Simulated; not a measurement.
**ScS (Fm-3m): phonons up a ladder of methods**

Which level is worth its cost for the vibrations of ScS (Fm-3m)?

Method: DFT PBEsol, scalar-relativistic, plane waves, PAW; PAW set soft_1, in the first sound run; inputs show where later runs differ.

The database entry behind the starting cell differs from later determinations by our own check (about 0.5 % short, Sc-poor sample), so it need not match the best structure at ambient conditions.

## Step 1: Starting point

It takes space group Fm-3m (No. 225, cubic). Conventional cell: a = 5.166 Å, b = 5.166 Å, c = 5.166 Å, α = 90.00°, β = 90.00°, γ = 90.00°. Sc has 6 S at 2.58 Å nearest. Nearest to S lie 6 Sc at 2.58 Å. Farther neighbours and most contacts between anions are not listed.

## Step 2: Bringing the structure to rest

The cell and atoms are relaxed, since residual forces and stress would shift the frequencies.

The input, input.yaml:

```yaml
crystal:
  lattice:
    - [0.0, 2.583, 2.583]
    - [2.583, 0.0, 2.583]
    - [2.583, 2.583, 0.0]
  atoms:
    - { symbol: Sc, position: [0.5, 0.5, 0.5] }
    - { symbol: S, position: [0.0, 0.0, 0.0] }
kpoints:
  mp_grid: { grid: [14, 14, 14] }
hamiltonian:
  xc: pbesol
  pseudopotentials: { kind: paw, paw: { folder: soft_1 }, xc_functional: pbe }
scf:
  occupations: { method: gaussian, width: 0.1 }
output:
  forces: true
  stress: true
  eigenvalues: true
relax:
  adjacent_minimum: "off"
  f_tol: 0.005
  max_steps: 80
  cell: { stress_tol: 0.05 }
```

Started as:

```console
$ dft run input.yaml --threads 4 --pin off --max-ram 16384MiB --backend cpu --events-out ev --progress --plain --runs-dir out
```

Numbers of over 12 decimals in the logs are rounded to 6 here.

Output:

```text
Engine: dft, aarch64-unknown-linux-gnu
Pseudopotentials: kind: paw
Pseudopotential: Sc, paw, valence charge 11, recommended cutoff 420 eV (normal), soft_1/Sc.paw
Pseudopotential: S, paw, valence charge 6, recommended cutoff 420 eV (normal), soft_1/S.paw
Functional definition: PBEsol
  exchange = pbesol_x
  correlation = pbesol_c
Crystal: 2 atoms, lattice volume = 34.467 Å³
Basis set: ecut = 420 eV, 645 PW (Γ), exchange–correlation on 50×50×50 points (8 copies of the dense FFT grid, shifted against one another)
Bands: 13, of which v1, the nominal top of the filled ones, is band 9 counted from 1 (8 counted from 0)
Symmetry: 48 space group operations
Space group: Fm-3m (ITA 225), of the structure as read, at distance tolerance 3.3e-5 Å
k-points: 104 of 2744
Non-local potential: Sc, projectors of the file, l = 0: 3, l = 1: 2, l = 2: 3, l = 3: 1
Non-local potential: S, projectors of the file, l = 0: 2, l = 1: 2, l = 2: 1
PAW form: soft (Blöchl's): semilocal exchange-correlation on the pseudo side does not see the compensation charge
PAW frozen core: Sc, regenerated for the run's functional, and the local potential with it (the file was generated under x = pbe(κ = 0.804, μ = 0.219515), c = pbe(β = 0.066725))
PAW frozen core: S, regenerated for the run's functional, and the local potential with it (the file was generated under x = pbe(κ = 0.804, μ = 0.219515), c = pbe(β = 0.066725))
PAW one-centre angular grid: Sc, 590 points (default); XC on 64 Gauss nodes
PAW one-centre angular grid: S, 110 points (default); XC on 64 Gauss nodes
Initial density: superposition of atomic densities (chi_scale 0.1, normalization cell, long waves kept (reshape's long-wave potential 0.00 eV rms))
Initial wavefunctions: pseudopotential atomic-orbital guess
Functional: x = pbesol(κ = 0.804, μ = 0.123457), c = pbesol(β = 0.046)
SCF iter   1: F=—  HF=-3000.383656 eV  |F-HF|=—  |Δ(HF+E_count)|=         —  Δρ=3.08e-2  dr2=3.99e-1  ethr=3.10e-3  ⟨swp⟩=6.0  Hψ=18319  notcnv=0
automatic band count: the SCF goes on with 17 bands, as 13 were too few: the levels above may hold too much charge
preconditioner: auto → none  [metal: Δε(μ)=0.009 eV  Ē_g=11.010 eV  σ=0.100 eV  W_gap=0.05  n_scr=8 (ndim 8)  ℏωp=19.0 eV  f_vac=0.000  D(μ)=1.41/eV (n_scr^D=14)  sad-step TF]
SCF iter   2: F=—  HF=-3000.329144 eV  |F-HF|=—  |Δ(HF+E_count)|=   5.45e-2  Δρ=1.97e-2  dr2=1.84e-1  ethr=2.35e-3  ⟨swp⟩=2.0  Hψ=2981  notcnv=0  defer=145
SCF iter   3: F=—  HF=-3000.282933 eV  |F-HF|=—  |Δ(HF+E_count)|=   4.62e-2  Δρ=3.06e-3  dr2=4.08e-3  ethr=1.08e-3  ⟨swp⟩=2.6  Hψ=2434  notcnv=0  defer=296
SCF iter   4: F=—  HF=-3000.281468 eV  |F-HF|=—  |Δ(HF+E_count)|=   1.46e-3  Δρ=5.52e-4  dr2=1.15e-4  ethr=2.40e-5  ⟨swp⟩=2.6  Hψ=2973  notcnv=0  defer=307
SCF iter   5: F=—  HF=-3000.281439 eV  |F-HF|=—  |Δ(HF+E_count)|=   2.96e-5  Δρ=1.08e-4  dr2=3.64e-6  ethr=6.78e-7  ⟨swp⟩=2.2  Hψ=1879  notcnv=0  defer=307
SCF iter   6: F=—  HF=-3000.281433 eV  |F-HF|=—  |Δ(HF+E_count)|=   5.91e-6  Δρ=5.83e-6  dr2=8.21e-9  ethr=5.88e-10  ⟨swp⟩=8.7  Hψ=9637  notcnv=0
SCF iter   7: F=-3000.281433 eV  HF=-3000.281433 eV  |F-HF|=9.09e-11  |Δ(HF+E_count)|=   4.15e-9  Δρ=5.43e-7  dr2=1.26e-10  ethr=4.83e-11  ⟨swp⟩=1.9  Hψ=4726  notcnv=0
SCF 1 converged in 7 iterations: F = -3000.281433 eV  dr2 = 1.26e-10
  greatest PAW one-centre occupation: 0.998 electrons in one spin orbital (limit 2), on the Sc atom at site 0 (counted from 0), in its partial waves of l = 0
relax step   1: F+E_penalty+E_count = -3000.28143263 eV  Δ(F+E_penalty+E_count) = +0.000e0 eV  max|allowed force component| = 2.291e-29 eV/Å  Δτ_max = 0.0000 Å  P = -1.170 GPa  Ω = 34.467 Å³  (7 SCF iters, dr2 threshold 1.00e-7 eV, accepted)
Crystal: 2 atoms, lattice volume = 34.060 Å³
Bands: 17, of which v1, the nominal top of the filled ones, is band 9 counted from 1 (8 counted from 0)
Initial density: handed on by an earlier stage of this run
Initial wavefunctions: those handed on with the density
iter 1 solved again at ethr=1.71e-7 eV; its pass at ethr=3.10e-3 eV (dr2=2.90e-5 eV) is discarded
SCF iter   1: F=—  HF=-3000.282857 eV  |F-HF|=—  |Δ(HF+E_count)|=         —  Δρ=2.66e-4  dr2=3.09e-5  ethr=1.71e-7  ⟨swp⟩=2.0  Hψ=10640  notcnv=0
preconditioner: auto → none  [metal: Δε(μ)=0.013 eV  Ē_g=11.423 eV  σ=0.100 eV  W_gap=0.07  n_scr=8 (ndim 8)  ℏωp=19.1 eV  f_vac=0.000  D(μ)=1.36/eV (n_scr^D=14)]
SCF iter   2: F=—  HF=-3000.282844 eV  |F-HF|=—  |Δ(HF+E_count)|=   1.32e-5  Δρ=1.35e-4  dr2=7.21e-6  ethr=1.71e-7  ⟨swp⟩=1.1  Hψ=1781  notcnv=0
iter 3 did not close the SCF: its close was put off for the readings that it lacked (scf_convergence_deferred on its scf_iter line)
SCF iter   3: F=-3000.282841 eV  HF=-3000.282841 eV  |F-HF|=1.42e-8  |Δ(HF+E_count)|=   2.33e-6  Δρ=8.95e-6  dr2=2.88e-8  ethr=4.24e-8  ⟨swp⟩=1.5  Hψ=1912  notcnv=0
iter 4 did not close the SCF: its close was put off for the readings that it lacked (scf_convergence_deferred on its scf_iter line)
SCF iter   4: F=-3000.282841 eV  HF=-3000.282841 eV  |F-HF|=2.31e-10  |Δ(HF+E_count)|=   3.72e-9  Δρ=2.26e-6  dr2=6.17e-10  ethr=1.69e-10  ⟨swp⟩=2.6  Hψ=2789  notcnv=0
iter 5 did not close the SCF: its close was put off for the readings that it lacked (scf_convergence_deferred on its scf_iter line)
SCF iter   5: F=-3000.282841 eV  HF=-3000.282841 eV  |F-HF|=5.91e-12  |Δ(HF+E_count)|=  2.47e-10  Δρ=1.58e-7  dr2=1.02e-11  ethr=3.63e-12  ⟨swp⟩=1.9  Hψ=2145  notcnv=0
SCF iter   6: F=-3000.282841 eV  HF=-3000.282841 eV  |F-HF|=9.09e-13  |Δ(HF+E_count)|=  2.73e-12  Δρ=3.45e-8  dr2=2.25e-13  ethr=1.00e-12  ⟨swp⟩=1.1  Hψ=3963  notcnv=0
SCF 2 converged in 6 iterations: F = -3000.282841 eV  dr2 = 2.25e-13
relax step   2: F+E_penalty+E_count = -3000.28284141 eV  Δ(F+E_penalty+E_count) = -1.409e-3 eV  max|allowed force component| = 9.828e-30 eV/Å  Δτ_max = 0.0000 Å  P = +0.113 GPa  Ω = 34.060 Å³  energy of the carried Pulay correction = +4.822e-5 eV  (6 SCF iters, dr2 threshold 2.00e-7 eV, accepted)
Crystal: 2 atoms, lattice volume = 34.095 Å³
iter 1 solved again at ethr=1.40e-9 eV; its pass at ethr=3.10e-3 eV (dr2=2.38e-7 eV) is discarded
SCF iter   1: F=—  HF=-3000.282854 eV  |F-HF|=—  |Δ(HF+E_count)|=         —  Δρ=2.33e-5  dr2=2.35e-7  ethr=1.40e-9  ⟨swp⟩=2.0  Hψ=10097  notcnv=0
preconditioner: auto → none  [metal: Δε(μ)=0.012 eV  Ē_g=11.418 eV  σ=0.100 eV  W_gap=0.07  n_scr=8 (ndim 8)  ℏωp=19.1 eV  f_vac=0.000  D(μ)=1.36/eV (n_scr^D=14)]
SCF iter   2: F=—  HF=-3000.282849 eV  |F-HF|=—  |Δ(HF+E_count)|=   4.14e-6  Δρ=1.18e-5  dr2=5.45e-8  ethr=1.38e-9  ⟨swp⟩=1.1  Hψ=1779  notcnv=0
iter 3 did not close the SCF: its close was put off for the readings that it lacked (scf_convergence_deferred on its scf_iter line)
SCF iter   3: F=-3000.282849 eV  HF=-3000.282849 eV  |F-HF|=1.28e-10  |Δ(HF+E_count)|=   1.75e-8  Δρ=8.15e-7  dr2=2.46e-10  ethr=3.21e-10  ⟨swp⟩=1.5  Hψ=1927  notcnv=0
iter 4 did not close the SCF: its close was put off for the readings that it lacked (scf_convergence_deferred on its scf_iter line)
SCF iter   4: F=-3000.282849 eV  HF=-3000.282849 eV  |F-HF|=1.82e-12  |Δ(HF+E_count)|=  1.50e-11  Δρ=1.95e-7  dr2=4.58e-12  ethr=1.45e-12  ⟨swp⟩=2.7  Hψ=2766  notcnv=0
iter 5 did not close the SCF: its close was put off for the readings that it lacked (scf_convergence_deferred on its scf_iter line)
SCF iter   5: F=-3000.282849 eV  HF=-3000.282849 eV  |F-HF|=4.55e-13  |Δ(HF+E_count)|=  1.82e-12  Δρ=1.17e-8  dr2=5.42e-14  ethr=1.00e-12  ⟨swp⟩=1.0  Hψ=1768  notcnv=0
iter 6 did not close the SCF: its close was put off for the readings that it lacked (scf_convergence_deferred on its scf_iter line)
SCF iter   6: F=-3000.282849 eV  HF=-3000.282849 eV  |F-HF|=9.09e-13  |Δ(HF+E_count)|=  4.55e-13  Δρ=2.77e-9  dr2=1.45e-15  ethr=1.00e-12  ⟨swp⟩=1.0  Hψ=1768  notcnv=0
SCF iter   7: F=-3000.282849 eV  HF=-3000.282849 eV  |F-HF|=4.55e-13  |Δ(HF+E_count)|=  9.09e-13  Δρ=6.12e-10  dr2=1.24e-16  ethr=1.00e-12  ⟨swp⟩=1.3  Hψ=3994  notcnv=0
SCF 3 converged in 7 iterations: F = -3000.282849 eV  dr2 = 1.24e-16
relax step   3: F+E_penalty+E_count = -3000.28284938 eV  Δ(F+E_penalty+E_count) = -7.966e-6 eV  max|allowed force component| = 8.480e-30 eV/Å  Δτ_max = 0.0000 Å  P = -0.002 GPa  Ω = 34.095 Å³  energy of the carried Pulay correction = +4.402e-5 eV  (7 SCF iters, dr2 threshold 3.17e-8 eV, accepted)
Initial wavefunctions: pseudopotential atomic-orbital guess (no wavefunctions were taken with the density)
iter 1 solved again at ethr=1.64e-6 eV; its pass at ethr=3.10e-3 eV (dr2=2.78e-4 eV) is discarded
SCF iter   1: F=—  HF=-3000.282810 eV  |F-HF|=—  |Δ(HF+E_count)|=         —  Δρ=7.46e-6  dr2=4.86e-9  ethr=1.64e-6  ⟨swp⟩=2.8  Hψ=14029  notcnv=0
eigensolver tolerance schedule: the retry pair's looser diagonalisation over-reported the residual by 57265.47 of it (diagonalisation noise at an unbounded share of the residual, at the tolerance the schedule requests for it); recorded, not acted on — ethr = c·dr2/N_el stays at c = 1.0e-1
SCF iter   2: F=—  HF=-3000.282806 eV  |F-HF|=—  |Δ(HF+E_count)|=   4.13e-6  Δρ=3.66e-6  dr2=9.00e-10  ethr=2.86e-11  ⟨swp⟩=3.8  Hψ=3464  notcnv=0
SCF iter   3: F=—  HF=-3000.282806 eV  |F-HF|=—  |Δ(HF+E_count)|=   1.32e-9  Δρ=1.79e-6  dr2=1.55e-10  ethr=5.29e-12  ⟨swp⟩=2.2  Hψ=2251  notcnv=0
iter 4 did not close the SCF: its close was put off for the readings that it lacked (scf_convergence_deferred on its scf_iter line)
SCF iter   4: F=-3000.282806 eV  HF=-3000.282806 eV  |F-HF|=2.73e-12  |Δ(HF+E_count)|=  4.64e-10  Δρ=1.10e-7  dr2=5.20e-12  ethr=1.00e-12  ⟨swp⟩=2.0  Hψ=2196  notcnv=0
iter 5 did not close the SCF: its close was put off for the readings that it lacked (scf_convergence_deferred on its scf_iter line)
SCF iter   5: F=-3000.282806 eV  HF=-3000.282806 eV  |F-HF|=9.09e-13  |Δ(HF+E_count)|=  9.09e-13  Δρ=4.98e-8  dr2=1.18e-12  ethr=1.00e-12  ⟨swp⟩=1.0  Hψ=1768  notcnv=0
iter 6 did not close the SCF: its close was put off for the readings that it lacked (scf_convergence_deferred on its scf_iter line)
SCF iter   6: F=-3000.282806 eV  HF=-3000.282806 eV  |F-HF|=9.09e-13  |Δ(HF+E_count)|=  9.09e-13  Δρ=2.17e-8  dr2=2.20e-13  ethr=1.00e-12  ⟨swp⟩=1.0  Hψ=1768  notcnv=0
iter 7 did not close the SCF: its close was put off for the readings that it lacked (scf_convergence_deferred on its scf_iter line)
SCF iter   7: F=-3000.282806 eV  HF=-3000.282806 eV  |F-HF|=4.55e-13  |Δ(HF+E_count)|=  4.55e-13  Δρ=1.23e-9  dr2=5.35e-16  ethr=1.00e-12  ⟨swp⟩=1.0  Hψ=1768  notcnv=0
SCF iter   8: F=-3000.282806 eV  HF=-3000.282806 eV  |F-HF|=4.55e-13  |Δ(HF+E_count)|=  9.09e-13  Δρ=7.48e-10  dr2=2.10e-16  ethr=1.00e-12  ⟨swp⟩=3.0  Hψ=4666  notcnv=0
SCF 4 converged in 8 iterations: F = -3000.282806 eV  dr2 = 2.10e-16
relax step   4: F+E_penalty+E_count = -3000.28280600 eV  Δ(F+E_penalty+E_count) = +4.338e-5 eV  max|allowed force component| = 4.815e-30 eV/Å  Δτ_max = 0.0000 Å  P = -0.002 GPa  Ω = 34.095 Å³  stress off target by 2.36e-3 GPa  SCF on the basis re-selected at this cell (its energy is not comparable with the rows above)  (8 SCF iters)
basis re-selected at this cell: Δ(F+E_penalty+E_count) = +4.338e-5 eV, ΔP = -0.000 GPa vs the last step (what re-selecting the basis moved, of the pressure what is left beyond the Pulay correction that the steps carried, after the strain that the cell walked since its last selection, with what the two solves' SCF thresholds leave and, on support functions, any second-order correction that the steps lacked; it is no m [...]
SCF converged after 8 iterations
Free energy (F): -3000.282806 eV
Harris-Foulkes:  -3000.282806 eV  (|F-HF|=4.55e-13)
Internal energy: -3000.275988 eV  (E = F + TS)
E sigma→0 (E₀):  -3000.279397 eV
Entropy (-TS):   -0.006818 eV (-3.409 meV/atom)
Fermi energy:    12.426203 eV
--- Per-component energies (eV) ---
  E_band       = -123.373456
  E_kinetic    = 318.814849
  E_local      = -860.751105  (includes V_loc(G=0)·N_el)
  E_nonlocal   = 177.258891
  E_hartree    = 307.532925
  E_xc         = -176.032445
  E_vxc        = -191.584451  (∫ρ·V_xc dr)
  E_paw        = -1559.242351  (= ΣΔE_a)
  E_vpaw       = -182.177528  (= ΣTr[D̂ρ^β])
  E_aug_tail   = 0.000037  (compensation charges beyond the density's cutoff)
  E_ewald      = -1208.047764
  E_core_change = 0.190975  (= ΣΔE_core)
  E_smearing   = -0.006818  (= −TS)
  E_closure    = 0.000000  (closes the sum)
  Σ components = -3000.282806   (vs F -3000.282806, Δ=0.00e0)
--- Forces (eV/Å), atoms counted from 1 ---
  atom   1  Sc     0.00000000    -0.00000000    -0.00000000
  atom   2  S     -0.00000000     0.00000000     0.00000000
  max |Σ_I F_I| component: 9.30e-30 eV/Å
--- Stress (GPa, compression-positive) ---
       -0.002363      -0.000000      -0.000000
       -0.000000      -0.002363       0.000000
       -0.000000      -0.000000      -0.002363
  P = ⅓ Tr σ = -0.0024 GPa (-0.024 kbar)
--- Band table (eV; the first three rows and the last of 104) ---
  k-point 0: bands = [... 5 lower, 9.4832, 9.4832, 9.4832, 12.0747, 12.0747, 12.0747, 12.6010, 12.6010, ... 4 higher]
  k-point 1: bands = [... 5 lower, 9.0931, 9.2848, 9.2848, 12.1758, 12.1758, 12.1995, 12.8555, 12.8555, ... 4 higher]
  k-point 2: bands = [... 5 lower, 8.2258, 8.8480, 8.8480, 12.4099, 12.4166, 12.4166, 13.5124, 13.5124, ... 4 higher]
  k-point 103: bands = [... 5 lower, 6.4429, 6.8202, 7.0276, 12.7021, 13.7060, 14.3537, 14.8136, 14.8895, ... 4 higher]
--- Relaxed structure (3 steps of the walk, 3 accepted, 1 SCFs on fresh bases) ---
  F+E_penalty+E_count = -3000.28280600 eV   max|allowed force component| = 4.815e-30 eV/Å   (the final SCF, on the basis selected at the relaxed cell)
  cell:  # Å, volume = 34.0952 Å³
    - [0, 2.573680, 2.573680]
    - [2.573680, 0, 2.573680]
    - [2.573680, 2.573680, 0]
  atoms:
    - { symbol: Sc, position: [0.5, 0.5, 0.5] }
    - { symbol: S, position: [0, 0, 0] }
```

Run time: 3.4 s. Hardware: 4 threads of Arm Neoverse V2, shared host; peak memory 0.37 GiB.

This run has no spin polarisation although its electron count is odd.

The steps of the relaxation:

| step | energy less that of the first step (eV) | largest force component (eV/Å) | pressure (GPa) | volume (Å³) |
| --- | --- | --- | --- | --- |
| 1 | 0.0000 | 0.0000 | -1.17 | 34.47 |
| 2 | -0.0014 | 0.0000 | 0.11 | 34.06 |
| 3 | -0.0014 | 0.0000 | 0.00 | 34.10 |
| 4* | -0.0014 | 0.0000 | 0.00 | 34.10 |

Relaxation steps marked * repeat the geometry before them on a plane-wave basis chosen anew for their cell, so energy and pressure can jump there.

Forces are held to the 48 operations that the run works with; a distortion that breaks them can't arise in this run.

| conventional cell, symmetrised | before | after | change |
| --- | --- | --- | --- |
| a (Å) | 5.166 | 5.147 | -0.4 % |
| b (Å) | 5.166 | 5.147 | -0.4 % |
| c (Å) | 5.166 | 5.147 | -0.4 % |
| volume (Å³/atom) | 17.23 | 17.05 | -1.1 % |

Final coordinates:

```xyz
2
Lattice="0.0000 2.5737 2.5737 2.5737 0.0000 2.5737 2.5737 2.5737 0.0000" Properties=species:S:1:pos:R:3 pbc="T T T"
Sc    2.5737    2.5737    2.5737
S     0.0000    0.0000    0.0000
```

This step gave:

```
pressure          : -0.002363 GPa
volume per atom   : 17.05 Å³
gap on the k-mesh : 0 eV
```

In this step the volume went from 17.23 to 17.05 Å³/atom.

## Step 3: Tight relaxation

Phonons need a cell at rest on their own settings, so the relaxation is repeated with tight tolerances on forces and stress, using the mesh and the filling of the phonon run that follows.

input.yaml, the sections that differ from step 2:

```yaml
crystal:
  lattice:
    - [0.0, 2.5736801617, 2.5736801617]
    - [2.5736801617, 0.0, 2.5736801617]
    - [2.5736801617, 2.5736801617, 0.0]
  atoms:
    - { symbol: Sc, position: [0.5, 0.5, 0.5] }
    - { symbol: S, position: [0.0, 0.0, 0.0] }
kpoints:
  mp_grid: { grid: [16, 16, 16] }
scf:
  occupations: { method: methfessel_paxton, width: 0.2 }
relax:
  adjacent_minimum: "off"
  f_tol: 0.001
  max_steps: 60
  cell: { stress_tol: 0.01 }
# hamiltonian, output: as in step 2
```

Output:

```text
[...]
Crystal: 2 atoms, lattice volume = 34.095 Å³
Basis set: ecut = 420 eV, 645 PW (Γ), exchange–correlation on 50×50×50 points (8 copies of the dense FFT grid, shifted against one another)
Bands: 13, of which v1, the nominal top of the filled ones, is band 9 counted from 1 (8 counted from 0)
Symmetry: 48 space group operations
[...]
k-points: 145 of 4096
[...]
k-point 144: bands = [... 5 lower, 6.6215, 6.6215, 6.9816, 13.2387, 13.2387, 14.4048, 14.8218, 14.8649, ... 4 higher]
--- Relaxed structure (2 steps of the walk, 2 accepted, 1 SCFs on fresh bases) ---
[...]
cell:  # Å, volume = 34.0784 Å³
    - [0, 2.573257, 2.573257]
    - [2.573257, 0, 2.573257]
    - [2.573257, 2.573257, 0]
  atoms:
    - { symbol: Sc, position: [0.5, 0.5, 0.5] }
    - { symbol: S, position: [0, 0, 0] }
[key lines of the parts left out:]
SCF converged after 5 iterations
Free energy (F): -3000.282621 eV
Fermi energy:    12.437049 eV
P = ⅓ Tr σ = 0.0037 GPa (0.037 kbar)
```

The job ended after 3.3 s (4 threads; peak memory 0.39 GiB).

Little changed from the start: no atom moved by 0.005 Å and no cell edge by 0.1 %.

This step gave:

| Quantity | Value |
| --- | --- |
| pressure | 0.003700 GPa |
| volume per atom | 17.04 Å³ |

The forces vanish by symmetry and the pressure is 0.004 GPa, within the tolerances set. The cell now holds 17.04 Å³/atom.

(Continued in part 2 of 2.)

[Logs are printed without paths, hosts, clocks, repeated set-up lines and the standing remarks that a program may print on its own settings, such as how far it seeks lower states.]

[Hosts, paths, dates, database ids (printed as entryN), source tags and the programs' standing remarks are cut or masked in the printed files.]
